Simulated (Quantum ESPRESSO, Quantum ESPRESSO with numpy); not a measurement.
**CdF2: polar coupling, polarons and model mobilities**

Wanted: Fröhlich constants, polaron energies and a first estimate of mobilities in CdF2. The cell was relaxed beforehand at this level; its volume lies 4.4 % under that of the starting entry.

Method: DFT LDA, scalar-relativistic, plane waves, GBRV ultrasoft pseudopotentials, in Quantum ESPRESSO 7.5.

**1. The structure**

It takes space group Fm-3m (No. 225, cubic). Conventional cell: a = 5.307 Å, b = 5.307 Å, c = 5.307 Å, α = 90.00°, β = 90.00°, γ = 90.00°. Nearest to Cd lie 8 F at 2.30 Å. Nearest to F lie 4 Cd at 2.30 Å. Farther neighbours and most contacts between anions are not listed.

**2. Ground state**

The self-consistent density of the unstrained cell, on which its band runs build.

scf.in

```
&control
   calculation = 'scf'
   prefix = 'x'
   outdir = './tmp'
   pseudo_dir = './pseudo'
   tprnfor = .true.
   tstress = .true.
/
&system
   ibrav = 0
   nat = 3
   ntyp = 2
   ecutwfc = 45.0
   ecutrho = 270.0
   occupations = 'fixed'
   nbnd = 15
/
&electrons
   conv_thr = 1.0d-12
   mixing_beta = 0.7
   electron_maxstep = 100
/
ATOMIC_SPECIES
 Cd    112.4140  Cd.upf
 F      18.9984  F.upf
CELL_PARAMETERS angstrom
     0.000000000    2.653749197    2.653749197
     2.653749197    0.000000000    2.653749197
     2.653749197    2.653749197    0.000000000
ATOMIC_POSITIONS crystal
 Cd     0.000000000   0.000000000   0.000000000
 F      0.250000000   0.250000000   0.250000000
 F      0.750000000   0.750000000   0.750000000
K_POINTS automatic
 6 6 6 0 0 0
```

The run is started by

```bash
> OMP_NUM_THREADS=1 mpirun -n 4 pw.x -nk 4 -in scf.in > scf.out
```

Output:

```text
Program PWSCF v.7.5

     This program is part of the open-source Quantum ESPRESSO suite
     for quantum simulation of materials; please cite
         "P. Giannozzi et al., J. Phys.:Condens. Matter 21 395502 (2009);
         "P. Giannozzi et al., J. Phys.:Condens. Matter 29 465901 (2017);
         "P. Giannozzi et al., J. Chem. Phys. 152 154105 (2020);
     in publications or presentations arising from this work. More details at

     Message from routine setup:
[...]
Computing stress (Cartesian axis) and pressure

     negative rho (up, down):  2.076E-02 0.000E+00
          total   stress  (Ry/bohr**3)                   (kbar)     P=        0.74
   0.00000503   0.00000000   0.00000000            0.74        0.00        0.00
   0.00000000   0.00000503   0.00000000            0.00        0.74        0.00
   0.00000000   0.00000000   0.00000503            0.00        0.00        0.74

     Writing all to output data dir ./tmp/x.save/ :
     XML data file, charge density, pseudopotentials, collected wavefunctions

   JOB DONE.
[key lines of the parts left out:]
!    total energy              =    -211.79245036 Ry
convergence has been achieved in  10 iterations
```

Run time: 2.7 s. Hardware: 4 MPI ranks of Arm Neoverse V1, shared host; peak memory 0.08 GiB; 11 s of CPU time.

Numbers from this step:

```
free energy                  : -2881.5831 eV
energy per atom              : -960.5277 eV
volume per atom              : 12.46 Å³
pressure                     : 0.074 GPa
gap on the ground-state mesh : 2.934 eV
```

At this level the gap is 2.93 eV on the k-mesh of the self-consistent run, which can miss the band edges.

**3. Curvature at the band edges**

The curvature is taken from levels at small steps around each extremum, in 13 directions and at two step lengths.

bands.in

```
&control
  verbosity = 'high'
   calculation = 'bands'
   prefix = 'x'
   outdir = './tmp'
   pseudo_dir = './pseudo'
/
&system
  nbnd = 22
   ibrav = 0
   nat = 3
   ntyp = 2
   ecutwfc = 45.0
   ecutrho = 270.0
   occupations = 'fixed'
/
&electrons
  diago_full_acc = .true.
  diago_thr_init = 1.0d-9
   conv_thr = 1.0d-12
   mixing_beta = 0.7
   electron_maxstep = 100
/
ATOMIC_SPECIES
 Cd    112.4140  Cd.upf
 F      18.9984  F.upf
CELL_PARAMETERS angstrom
     0.000000000    2.653749197    2.653749197
     2.653749197    0.000000000    2.653749197
     2.653749197    2.653749197    0.000000000
ATOMIC_POSITIONS crystal
 Cd     0.000000000   0.000000000   0.000000000
 F      0.250000000   0.250000000   0.250000000
 F      0.750000000   0.750000000   0.750000000
K_POINTS crystal
 159
   0.000000000  0.000000000  0.000000000 1
   0.000000000  0.003378858  0.003378858 1
   0.003378858  0.000000000  0.003378858 1
   0.003378858  0.003378858  0.000000000 1
   0.002389214  0.002389214  0.004778427 1
  -0.002389214  0.002389214  0.000000000 1
   0.002389214  0.004778427  0.002389214 1
  -0.002389214  0.000000000  0.002389214 1
      [... 151 more points cut here ...]
```

The run is started by

```bash
> OMP_NUM_THREADS=1 mpirun -n 4 pw.x -nk 4 -in bands.in > bands.out
```

Output:

```text
[banner, memory and clock lines left out]
Program PWSCF v.7.5

     Atomic positions and unit cell read from directory:
     ./tmp/x.save/

     Message from routine setup:
     using ibrav=0 with symmetry is DISCOURAGED, use correct ibrav instead

     G-vector sticks info

     bravais-lattice index     =            0
     lattice parameter (alat)  =       7.0921  a.u.
     unit-cell volume          =     252.2355 (a.u.)^3
     number of atoms/cell      =            3
     number of atomic types    =            2
     number of electrons       =        26.00
[...]
k =-0.0000 0.0048 0.0000 (  1243 PWs)   bands (ev):

[...]
17.4606  22.4681  24.9553  24.9565  28.7021  28.7028

          k = 0.0000-0.0000 0.0048 (  1243 PWs)   bands (ev):

[...]
17.4606  22.4681  24.9553  24.9565  28.7021  28.7028

     [... levels at further points cut ...]
          k = 0.0103-0.0103-0.0103 (  1249 PWs)   bands (ev):

   -15.7663 -14.4539  -0.7930  -0.7930  -0.7913   0.7124   0.7124   3.8231
     3.8308   3.8308   4.6017   4.6026   4.6026   7.9150  17.4476  17.4640
    17.4640  22.4854  24.9492  24.9492  28.7007  28.7019

     XML data file, pseudopotentials, collected wavefunctions
```

The job ended after 15 s (4 MPI ranks; peak memory 0.08 GiB; 61 s of CPU time).

Numbers from this step:

| Property | Result |
| --- | --- |
| gap | 2.913 eV |
| least direct gap at the extrema | 3.303 eV |

Principal masses from central differences at 0.008 and 0.03 1/Å; none where several bands meet, where no mass tensor could be fitted or where the gap at the point is too small for a parabola; 0.04 and 0.08 1/Å away from Γ, extrapolated to zero step, since the plane-wave count jumps with k. Band extrema:

```tsv
band	point	k1	k2	k3	valleys in the zone	degeneracy	E - E_VBM (eV)	direct gap there (eV)	m1 (m_e)	m2 (m_e)	m3 (m_e)	DOS mass of one valley (m_e)	conductivity mass (m_e)	non-parabolicity (1/eV)
conduction	Γ	0	0	0	1	1	2.913	3.303	0.366	0.366	0.366	0.366	0.366	-
valence	W	0.25	-0.5	-0.25	6	1	0	8.149	2.18	2.18	6.41	3.13	2.8	-
valence	Γ	0	0	0	1	3	-0.3903	3.303	-	-	-	-	-	-
```

The refined gap is 2.913 eV, 22 meV under the value on the ground-state mesh, which misses an extremum.

**4. Deformation potentials**

Levels of different cells share no zero. Differences between bands need none; single edges are taken against the potential at the nuclei.

This step: DFT LDA, scalar-relativistic, plane waves, GBRV ultrasoft pseudopotentials (Quantum ESPRESSO with numpy post-processing).

This step gave:

* bulk modulus: 127.6 GPa
* conduction volume potential: -4.605 eV, from the electrostatic potential at the nuclei
* valence volume potential: -1.12 eV, from the electrostatic potential at the nuclei
* C11: 203.9 GPa
* C12: 88.9 GPa
* C44: 25.9 GPa
* effective acoustic potentials: 4.61 eV, electrons, as the scattering model takes them: the volume part, with a shear part where a uniaxial potential or b and d were obtained; below cubic symmetry the r.m.s. over the strain directions that were run, each counted once
* volume deformation potential of the gap: -3.486 eV, dE_gap/dlnV
* pressure coefficient of the gap: 27.3 meV/GPa

Central differences at +-0.01; hydro per unit volume strain; trig: xy = yz = xz; mean over a degenerate set; potential at the nuclei: smooth potential under a Gaussian of 0.2 Å, mean over atoms; neither reference gives absolute potentials. Deformation, by row:

```tsv
strain	band	point	kx (Å⁻¹)	ky (Å⁻¹)	kz (Å⁻¹)	dE/d(strain), from the electrostatic potential at the nuclei (eV)	the same from the deepest semicore band (eV)	lowest branch less the mean (eV)	highest branch less the mean (eV)
hydro	conduction	Γ	0	0	0	-4.605	-	-	-
hydro	valence	W	0	0.592	1.184	-1.12	-	-	-
zz	conduction	Γ	0	0	0	-4.604	-	-	-
zz	valence	W	0	0.592	1.184	-1.411	-	-	-
zz	valence	W	0	1.184	0.592	-0.542	-	-	-
trig	conduction	Γ	0	0	0	0.024	-	-	-
trig	valence	W	0	0.592	1.184	-0.009	-	-	-
```

One per cent more volume, by uniform scaling, moves the gap of 2.91 eV by -35 meV.

**5. Zone-centre phonons and dielectric response**

Polar scattering is set by the two dielectric constants and the longitudinal optical modes, which linear response at the zone centre gives.

This step: DFT LDA, scalar-relativistic, plane waves, GBRV ultrasoft pseudopotentials (Quantum ESPRESSO 7.5).

ph.in

```
phonons
&inputph
   prefix = 'x'
   outdir = './tmp'
   fildyn = 'g.dyn'
   tr2_ph = 1.0d-16
   epsil = .true.
/
0.000000000 0.000000000 0.000000000
```

scf.in is that of step 2.

The run is started by

```bash
> OMP_NUM_THREADS=1 mpirun -n 4 ph.x -nk 4 -in ph.in > ph.out
```

Output:

```text
[banner, memory and clock lines left out]
Program PHONON v.7.5

     ./tmp/x.save/

     IMPORTANT: XC functional enforced from input :
     Exchange-correlation= PZ
                           (   1   1   0   0   0   0   0)
     Any further DFT definition will be discarded
     Please, verify this is what you really want

     G-vector sticks info

     negative rho (up, down):  2.076E-02 0.000E+00
     Reading collected, re-writing distributed wavefunctions in ./tmp/

     Number and degeneracy of irreps per q-point
       N         xq(1)         xq(2)         xq(3)   N irreps
[...]
freq (    1) =      -0.273996 [THz] =      -9.139528 [cm-1]
     freq (    2) =      -0.273996 [THz] =      -9.139528 [cm-1]
     freq (    3) =      -0.273996 [THz] =      -9.139528 [cm-1]
[...]
freq (    8) =       9.532056 [THz] =     317.955159 [cm-1]
     freq (    9) =       9.532056 [THz] =     317.955159 [cm-1]
 **************************************************************************

     Mode symmetry, O_h (m-3m)  point group:

     freq (   1-   3) =         -9.1  [cm-1]   --> T_1u G_15  G_4- I
     freq (   4-   6) =        239.5  [cm-1]   --> T_1u G_15  G_4- I
     freq (   7-   9) =        318.0  [cm-1]   --> T_2g G_25' G_5+ R
```

It took 41 s on 4 MPI ranks; peak memory 0.31 GiB; 2.7 min of CPU time.

ε∞:

```
2.92 0.00 0.00
0.00 2.92 0.00
0.00 0.00 2.92
```

Born charge (rows field, columns displacement), before the sum rule (e), principal values of the symmetric part by kind of site:

```tsv
atom	atoms with these values	low	middle	high	mean
Cd1	1	2.45	2.45	2.45	2.45
F2	2	-1.22	-1.22	-1.22	-1.22
```

In full for F2:

```
-1.22  0.00  0.00
 0.00 -1.22  0.00
 0.00  0.00 -1.22
```

Normalised displacements of the dynamical-matrix file; no sum rule. The modes at Γ (shares of kinetic energy by element, %) (negative means imaginary):

```tsv
mode	frequency (cm⁻¹)	symmetry	Cd %	F %
1	-9.1	T_1u G_15 G_4- I	75	25
2	-9.1	T_1u G_15 G_4- I	75	25
3	-9.1	T_1u G_15 G_4- I	75	25
4	239.5	T_1u G_15 G_4- I	25	75
5	239.5	T_1u G_15 G_4- I	25	75
6	239.5	T_1u G_15 G_4- I	25	75
7	318.0	T_2g G_25' G_5+ R	0	100
8	318.0	T_2g G_25' G_5+ R	0	100
9	318.0	T_2g G_25' G_5+ R	0	100
```

Displacements in mode 6 (239.5 cm⁻¹), the largest set to 1:
```
Cd1 -0.06 -0.34  0.10
F2   0.16  1.00 -0.28
F3   0.16  1.00 -0.28
```

Displacements in mode 7 (318.0 cm⁻¹), the largest set to 1:
```
Cd1  0.00  0.00  0.00
F2  -0.37  0.44  1.00
F3   0.37 -0.44 -1.00
```

The three lowest modes stand at up to 9 cm⁻¹ in size, where pure translations would give zero.

**6. dynmat.x**

The dynamical matrix is diagonalised with the sum rule, and the modes' dipoles give the ionic part of the static constant.

dynmat.in

```
&input
   fildyn = 'g.dyn'
   asr = 'simple'
   fileig = 'dynmat.eig'
   lperm = .true.
/
```

The run is started by

```bash
> dynmat.x -in dynmat.in > dynmat.out
```

Output:

```text
[banner, memory and clock lines left out]
Program DYNMAT v.7.5

     Reading Dynamical Matrix from file g.dyn
     ...Force constants read
     ...epsilon and Z* read
     A direction for q was not specified:TO-LO splitting will be absent

     Polarizability (A^3 units)
     multiply by 0.609761 for Clausius-Mossotti correction
         5.710746    0.000000   -0.000000
         0.000000    5.710746    0.000000
         0.000000   -0.000000    5.710746

     IR activities are in (D/A)^2/amu units

# mode   [cm-1]    [THz]      IR
    1     -0.00   -0.0000    0.0000
[...]
... with zone-center polar mode contributions
[...]
-0.000000    7.749705    0.000000
        -0.000000    0.000000    7.749705

00    -0.000000   0.000000   )
 (  0.702883   0.000000     0.077170   0.000000     0.000000   0.000000   )
 ( -0.702883   0.000000    -0.077170   0.000000     0.000000   0.000000   )
     freq (    9) =       9.539200 [THz] =     318.193478 [cm-1]
 ( -0.000000   0.000000     0.000000   0.000000    -0.000000   0.000000   )
 ( -0.000000   0.000000    -0.000000   0.000000    -0.707107   0.000000   )
 (  0.000000   0.000000     0.000000   0.000000     0.707107   0.000000   )
 **************************************************************************
```

Wall time 0.45 s (1 thread); peak memory 0.31 GiB.

Unit eigenvectors of the mass-weighted matrix after the sum rule; no LO-TO term. Modes at Γ, with each element's share of the kinetic energy:

```tsv
mode	frequency (cm⁻¹)	symmetry	Cd %	F %
1	0.0	T_1u G_15 G_4- I	75	25
2	0.0	T_1u G_15 G_4- I	75	25
3	0.0	T_1u G_15 G_4- I	75	25
4	239.8	T_1u G_15 G_4- I	25	75
5	239.8	T_1u G_15 G_4- I	25	75
6	239.8	T_1u G_15 G_4- I	25	75
7	318.2	T_2g G_25' G_5+ R	0	100
8	318.2	T_2g G_25' G_5+ R	0	100
9	318.2	T_2g G_25' G_5+ R	0	100
```

Each mode apart, no LO-TO term. Infrared lines, with heights relative to the strongest:

```tsv
position (cm⁻¹)	lines merged	label	IR intensity, relative
240	3	T_1u G_15 G_4- I	100
318	3	T_2g G_25' G_5+ R	0.0
```

ε₀ (ions relaxed, fixed cell):

```
7.75 0.00 0.00
0.00 7.75 0.00
0.00 0.00 7.75
```

The highest mode in this list at Γ, 318.2 cm⁻¹, is mostly motion of F (100 % of the kinetic energy). The strongest infrared line lies at 240 cm⁻¹ (T_1u G_15 G_4- I).

**7. Zone-centre modes with the field of longitudinal waves**

dynmat.in

```
&input
   fildyn = 'g.dyn'
   asr = 'simple'
   fileig = 'dynmat.eig'
   q(1) = 1.0
   q(2) = 0.0
   q(3) = 0.0
/
```

The run is started by

```bash
> dynmat.x -in dynmat.in > dynmat.out
```

Output:

```text
[banner, memory and clock lines left out]
Program DYNMAT v.7.5

     Reading Dynamical Matrix from file g.dyn
     ...Force constants read
     ...epsilon and Z* read

     Polarizability (A^3 units)
     multiply by 0.609761 for Clausius-Mossotti correction
         5.710746    0.000000   -0.000000
         0.000000    5.710746    0.000000
         0.000000   -0.000000    5.710746

     IR activities are in (D/A)^2/amu units

# mode   [cm-1]    [THz]      IR
    1     -0.00   -0.0000    0.0000
    2      0.00    0.0000    0.0000
    3      0.00    0.0000    0.0000
[...]
freq (    7) =       9.539200 [THz] =     318.193478 [cm-1]
 ( -0.000000   0.000000     0.000000   0.000000     0.000000   0.000000   )
 ( -0.186799   0.000000     0.681987   0.000000     0.000000   0.000000   )
 (  0.186799   0.000000    -0.681987   0.000000     0.000000   0.000000   )
     freq (    8) =       9.539200 [THz] =     318.193478 [cm-1]
[...]
freq (    9) =      11.709332 [THz] =     390.581266 [cm-1]
[...]
( -0.687736   0.000000    -0.000000   0.000000     0.000000   0.000000   )
 ( -0.687736   0.000000    -0.000000   0.000000     0.000000   0.000000   )
 **************************************************************************
```

Elapsed: 0.45 s, on 1 thread; peak memory 0.31 GiB.

**8. Models fed with these numbers**

The masses and dielectric data now enter closed formulas: Feynman's polaron for polar coupling, and, with the potentials and the stiffness, relaxation times for acoustic, polar and impurity scattering.

This step: DFT LDA, scalar-relativistic, plane waves, GBRV ultrasoft pseudopotentials (Quantum ESPRESSO with numpy post-processing).

Numbers from this step:

```yaml
electron_hydrogenic_level: 82.9 meV, effective-mass donor or acceptor, conductivity mass and static constant
electron_bohr_radius: 11.2 Å
```

Parabolic valleys; elastic rates added, polar scattering with in-scattering (Rode's ladder). Electrons at 300 K, model:

```tsv
n = N_ionised (cm^-3)	mobility (cm²/Vs)	|S| (uV/K)	conductivity (S/cm)	power factor (uW/cm K²)
1.00e15	77	908	0.0123	0.0102
1.00e16	75.9	711	0.122	0.0614
1.00e17	70.7	516	1.13	0.302
1.00e18	56.9	328	9.12	0.981
1.00e19	42.2	159	67.6	1.7
1.00e20	43.1	52	691	1.83
```

Isotropic Froehlich model, one effective LO mode; binding, v, w, mass and radius near 0 K, while the mobility takes v and w at 300 K. Polarons, by row:

```tsv
carrier	Froehlich alpha	alpha hw (meV)	Feynman binding energy (meV)	v	w	model mass v²/w² (band masses)	radius (Å)	Hellwarth mobility at 300 K (cm²/Vs)
electron	2.16	105	108	3.22	2.64	1.49	24.7	31.5
hole	6.33	306	349	5.03	1.73	8.47	4.13	0.42
```

300 K, model. Mobility, electron, mobility against carriers:

```tsv
carriers (cm^-3)	mobility, electron, mobility (cm²/Vs)
1.0e15	77
1.0e16	75.9
1.0e17	70.7
1.0e18	56.9
1.0e19	42.2
1.0e20	43.1
```

Models at n = N_ionised = 1e16 cm^-3; no intervalley or optical deformation scattering. Electron mobility against temperature; values in cm²/Vs:

```tsv
temperature (K)	Hellwarth polaron	acoustic	polar optical	impurity	total
100	613	32900	4880	6530	2130
150	131	17900	691	10300	572
200	63	11600	241	14400	223
300	31.5	6330	78.2	23500	75.9
400	22.6	4120	44.4	33500	43.6
500	18.6	2940	32	44300	31.5
700	14.7	1780	22.5	67800	22.2
```

Models at n = N_ionised = 1e16 cm^-3; no intervalley or optical deformation scattering. Hole mobility, Hellwarth polaron against temperature:

```tsv
temperature (K)	hole mobility, Hellwarth polaron (cm²/Vs)
100	10.6
150	2.12
200	0.926
300	0.42
400	0.31
500	0.273
700	0.253
```

Formulas: α = (e²/4πε₀ħ)(1/ε∞ − 1/ε₀)√(m/2ħω) with the density-of-states mass of one valley; Feynman's variational v and w at temperature (Ōsaka), with Hellwarth's mobility on the conductivity mass; acoustic rate ∝ D² kT g(E)/C; Brooks–Herring impurities; elastic rates added at each energy, and the polar term solved with its in-scattering on Rode's ladder of energies E ± ħω; hydrogenic level 13.6 eV · m/ε₀² on the conductivity mass. The relaxation-time rows were computed again from the same inputs, since a first pass had left out the in-scattering and read low.

The models took:

| Item | Value |
| --- | --- |
| masses from | DFT LDA, scalar-relativistic, plane waves, GBRV ultrasoft pseudopotentials  |
| coupling from | DFT LDA, scalar-relativistic, plane waves, GBRV ultrasoft pseudopotentials  |
| ε∞ | 2.92  |
| ε static | 7.75  |
| LO energy | 48.43 meV, effective (Hellwarth-Biaggio B) |
| longitudinal modulus | 178.6 GPa |
| potential reference | electrostatic potential at the nuclei  |
| electron DOS mass | 0.366 m_e, one valley and band |
| electron conductivity mass | 0.366 m_e |
| electron valleys or bands | 1  |
| electron deformation potential | 4.61 eV (0.5 at least) |
| hole DOS mass | 3.13 m_e, one valley and band |
| hole conductivity mass | 2.8 m_e |
| hole valleys or bands | 6  |

**9. Outcome**

```
electron polaron                           : α = 2.16, binding 108 meV, Hellwarth mobility (polar modes) 31.5 cm²/Vs at 300 K
hole polaron                               : α = 6.33, binding 349 meV, Hellwarth mobility (polar modes) 0.42 cm²/Vs at 300 K
electron mobility, model, 300 K, 1e17 cm⁻³ : 70.7 cm²/Vs
electron hydrogenic level                  : 82.9 meV, effective-mass donor or acceptor, conductivity mass and static constant
electron bohr radius                       : 11.2 Å
```

**Reading.** The relaxation-time mobilities include in-scattering, computed again from the inputs after a first pass without it. The electron couples with intermediate strength, and forms a large polaron of raised mass. The hole couples strongly (α over 6): the continuum model fails near the lattice spacing, and a small polaron is likely. No relaxation-time mobility is given for the hole: its polar coupling is too strong for a scattering picture. The continuum model cannot tell whether a carrier traps itself on a few atoms, as holes do in many halides and oxides. Two models stand side by side: the polaron model dresses the carrier and counts polar modes alone, while the relaxation-time model keeps the bare mass and adds acoustic and impurity scattering, so their mobilities need not agree. Hellwarth's formula also reads low where kT is well under the phonon energy, by about 3kT/2ħω. For electrons at 300 K and 1e16 cm⁻³ the polar optical scattering limits the model's mobility. These are closed-form models on parabolic, isotropic bands, good for trends. They leave out intervalley, optical deformation and piezoelectric scattering, so where polar coupling is weak the mobilities can be several times too high, for holes up to ten times. Semilocal functionals usually give gaps that are too small, and light masses that are too light along with them. Spin–orbit coupling is left out, which can shift and split bands of the heavier elements.

[Launcher and loader lines and one remark on files are left out of these logs.]

[Logs are printed without paths, hosts, clocks, repeated set-up lines and the standing remarks that a program may print on its own settings, such as how far it seeks lower states.]

[Hosts, paths, dates, database ids (printed as entryN), source tags and the programs' standing remarks are cut or masked in the printed files.]
